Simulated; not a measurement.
**G0W0 on several functionals: LuBi2O4Cl (P4/mmm)**

One-shot GW is not self-consistent; how far does the start matter for LuBi2O4Cl (P4/mmm)?

Calculated with an electronic-structure code; G0W0 on several functionals, plane waves, PAW.

This is a report of a sequence of runs, with most program output left out.

In doubt: one-shot GW on d or f shells is unsure, so the values of those runs are not to be relied on; masses and optical values from hybrid runs of this build are listed as unsure (steps 3, 4), which bears on the screening that GW takes from such a start.

**1. The structure**

It takes space group P4/mmm (No. 123, tetragonal). Conventional cell: a = 3.823 Å, b = 3.823 Å, c = 8.856 Å, α = 90.00°, β = 90.00°, γ = 90.00°. Nearest to Lu lie 8 O at 2.34 Å. Nearest to Bi lie 4 O at 2.23 Å. Nearest to Cl lie 8 Bi at 3.33 Å. Nearest to O lie 2 Bi at 2.23 Å and 2 Lu at 2.34 Å. Farther neighbours and most contacts between anions are not listed.

The cell and positions come from the Crystallography Open Database and are kept as given unless a step says otherwise. Spin-orbit coupling is left out unless a step names it.

**2. G0W0 on r2SCAN**

G0W0 replaces the xc potential by the self-energy, built once from these orbitals. Only a window of levels is corrected, while the sums run over the empty bands that the input names. This step takes hard PAW files.

This step: G0W0 on r2SCAN, plane waves, PAW.

File input.yaml:

```yaml
crystal:
  lattice:
    - [3.8232, 0.0, 0.0]
    - [0.0, 3.8232, 0.0]
    - [0.0, 0.0, 8.856]
  atoms:
    - { symbol: Lu, position: [0.0, 0.0, 0.0] }
    - { symbol: Bi, position: [0.5, 0.5, 0.7193] }
    - { symbol: Bi, position: [0.5, 0.5, 0.2807] }
    - { symbol: Cl, position: [0.0, 0.0, 0.5] }
    - { symbol: O, position: [0.5, 0.0, 0.848] }
    - { symbol: O, position: [0.0, 0.5, 0.848] }
    - { symbol: O, position: [0.5, 0.0, 0.152] }
    - { symbol: O, position: [0.0, 0.5, 0.152] }
kpoints:
  mp_grid: { grid: [6, 6, 2] }
hamiltonian:
  xc: r2scan
  pseudopotentials: { kind: paw, source: dft }
scf:
  occupations: { method: fixed }
gw:
  n_empty_bands: 769
  ecut_chi: 190.0
  qp_bands: [v2, c2]
  qp_kpoints: band_edges
  screening: { model: contour_deformation }
```

On the command line:

```bash
$ dft run input.yaml --threads 4 --pin off --max-ram 138240MiB --backend cuda --events-out ev --progress --plain --runs-dir out --devices 1 --max-vram 26GiB
```

Elapsed: 3.4 min, on 1 × NVIDIA H100 80GB HBM3 (shared by 3 runs) with 4 threads of AMD EPYC 7R13 (Zen 3), shared host; peak memory 7.1 GiB; 6.5 min of CPU time.

This step gave:

- bands summed: 820
- RPA ε∞ on this mesh (eigenvalues): 4.553, 4.922, 4.922
- plane waves in the screening matrix: 767
- q-points in the mesh: 72
- G0W0 gap on the mesh: 2.637 eV
- k of the valence top: -0.5, -0.5, 0
- k of the conduction bottom: 0, 0, 0
- starting gap on the mesh: 1.724 eV
- Z at the valence top: 0.7554
- Z at the conduction bottom: 0.8330
- least direct G0W0 gap on the computed points: 2.764 eV

The gap on the mesh goes from 1.72 eV to 2.64 eV, a correction of +0.91 eV. Between the two edge states, bare exchange in place of the xc potential would open the gap by 9.79 eV, and correlation takes back 8.88 eV.

**3. G0W0 on HSE06**

One-shot GW remembers its start. Another functional's orbitals and levels show by how much.

This step: G0W0 on HSE06, plane waves, PAW.

input.yaml, as its differences from that of step 2:

```diff
@@ -17,3 +17,3 @@
 hamiltonian:
-  xc: r2scan
+  xc: hse06
   pseudopotentials: { kind: paw, source: dft }
```

Run time: 7.7 min. Hardware: 1 × NVIDIA H100 80GB HBM3 (shared by 3 runs) with 4 threads; peak memory 9.9 GiB.

This step gave:

```
bands summed                                 : 820
RPA ε∞ on this mesh (eigenvalues)            : 4.053, 4.396, 4.396
plane waves in the screening matrix          : 767
q-points in the mesh                         : 72
G0W0 gap on the mesh                         : 2.924 eV
k of the valence top                         : -0.5, -0.5, 0
k of the conduction bottom                   : 0, 0, 0
starting gap on the mesh                     : 2.477 eV
Z at the valence top                         : 0.7738
Z at the conduction bottom                   : 0.8464
least direct G0W0 gap on the computed points : 3.028 eV
```

Against the run with 6×6×2 mesh, 769 empty bands, screening to 190 eV, hard PAW files on r2SCAN, the gap moves by +0.29 eV, while the start moved by +0.75 eV.

**4. G0W0 on PBE0**

This step: G0W0 on PBE0, plane waves, PAW.

input.yaml, as its differences from that of step 3:

```diff
@@ -17,3 +17,3 @@
 hamiltonian:
-  xc: hse06
+  xc: pbe0
   pseudopotentials: { kind: paw, source: dft }
```

It took 8.6 min on 1 × NVIDIA H100 80GB HBM3 (shared by 3 runs) with 4 threads; peak memory 9.8 GiB.

This step gave:

* bands summed: 820
* RPA ε∞ on this mesh (eigenvalues): 3.796, 4.114, 4.114
* plane waves in the screening matrix: 767
* G0W0 gap on the mesh: 3.132 eV
* k of the valence top: -0.5, -0.5, 0
* k of the conduction bottom: 0, 0, 0
* starting gap on the mesh: 3.154 eV
* least direct G0W0 gap on the computed points: 3.215 eV

Against the run with 6×6×2 mesh, 769 empty bands, screening to 190 eV, hard PAW files on HSE06, the gap moves by +0.21 eV, while the start moved by +0.68 eV.

**5. The starts together**

All on the 6×6×2 mesh with 769 empty bands and screening to 190 eV. Times are wall times on 1 × NVIDIA H100 80GB HBM3 (shared by 3 runs) with 4 threads of AMD EPYC 7R13 (Zen 3), shared host, good to a factor of about two.

| start | starting gap (eV) | shift (eV) | G0W0 gap (eV) | RPA ε∞ (harmonic mean) | Z (valence, conduction) | time |
| --- | --- | --- | --- | --- | --- | --- |
| r2SCAN | 1.72 | +0.91 | 2.64 | 4.79 | 0.76, 0.83 | 3.4 min |
| HSE06 | 2.48 | +0.45 | 2.92 | 4.28 | 0.77, 0.85 | 7.7 min |
| PBE0 | 3.15 | −0.02 | 3.13 | 4.00 | 0.79, 0.86 | 8.6 min |

How the two edges are built up, in eV (the quasiparticle level is the starting level plus Σx plus Σc less Vxc):

```
   run               edge  start      Σx     Σc     Vxc     Z     QP
r2SCAN        valence top  10.56  -34.64   5.45  -28.45  0.76   9.81
r2SCAN  conduction bottom  12.28   -9.64  -3.43  -13.24  0.83  12.45
 HSE06        valence top   9.63  -29.77   4.56  -25.17  0.77   9.59
 HSE06  conduction bottom  12.36   -9.50  -3.41  -13.07  0.85  12.52
  PBE0        valence top   9.25  -29.78   4.42  -25.57  0.79   9.46
  PBE0  conduction bottom  12.68   -9.49  -3.35  -12.75  0.86  12.59
```

For a hybrid start, Vxc holds its share of exact exchange. Where G0W0 reorders the edges (HSE06 and PBE0), the two states listed lie further apart at the start than the starting gap.

**6. What came out**

| Quantity | Value |
| --- | --- |
| G0W0@r2SCAN | 2.64 eV (start 1.72 eV) |
| G0W0@HSE06 | 2.92 eV (start 2.48 eV) |
| G0W0@PBE0 | 3.13 eV (start 3.15 eV) |
| known limits | not at the basis limit; no spin-orbit coupling |

What this shows: The starting gaps span 1.43 eV and the G0W0 gaps 0.49 eV. Between r2SCAN and PBE0, 0.49 eV of the 1.43 eV survives, 35 %. PBE0 screens less than r2SCAN (ε∞ 4.00 against 4.79). Of the 0.49 eV by which its G0W0 gap is higher, the correlation part gives +1.12 eV, and exchange with the one-particle terms, which follow the orbitals, −0.62 eV. The smallest correction, −0.02 eV, is on PBE0, the start nearest to reproducing itself. Bands and cutoff are finite, so the gap is not at the basis limit. The miss can reach some tenths of an eV and take either sign; the mesh is an error of its own. The program warns that the mesh is coarse for exact exchange, which bears on the hybrid start's gap. Where an edge is built on 6p states of lead, bismuth or thallium, scalar-relativistic gaps usually stand too wide, by a few tenths to over one eV. The many-body steps are scalar-relativistic: spin-orbit coupling is not in them.

[Paths, hosts, dates, memory and timing lines, banners, echoed tables and standing remarks are left out of the program output.]

[Logs are printed without paths, hosts, clocks, repeated set-up lines and the standing remarks that a program may print on its own settings, such as how far it seeks lower states.]

[Runs of the session that timed out or met a known fault of the program may be left out.]

[Cells called generated may have been cut or substituted from an entry of the Crystallography Open Database or the Materials Project.]

[Hosts, paths, dates, database ids (printed as entryN), source tags and the programs' standing remarks are cut or masked in the printed files.]
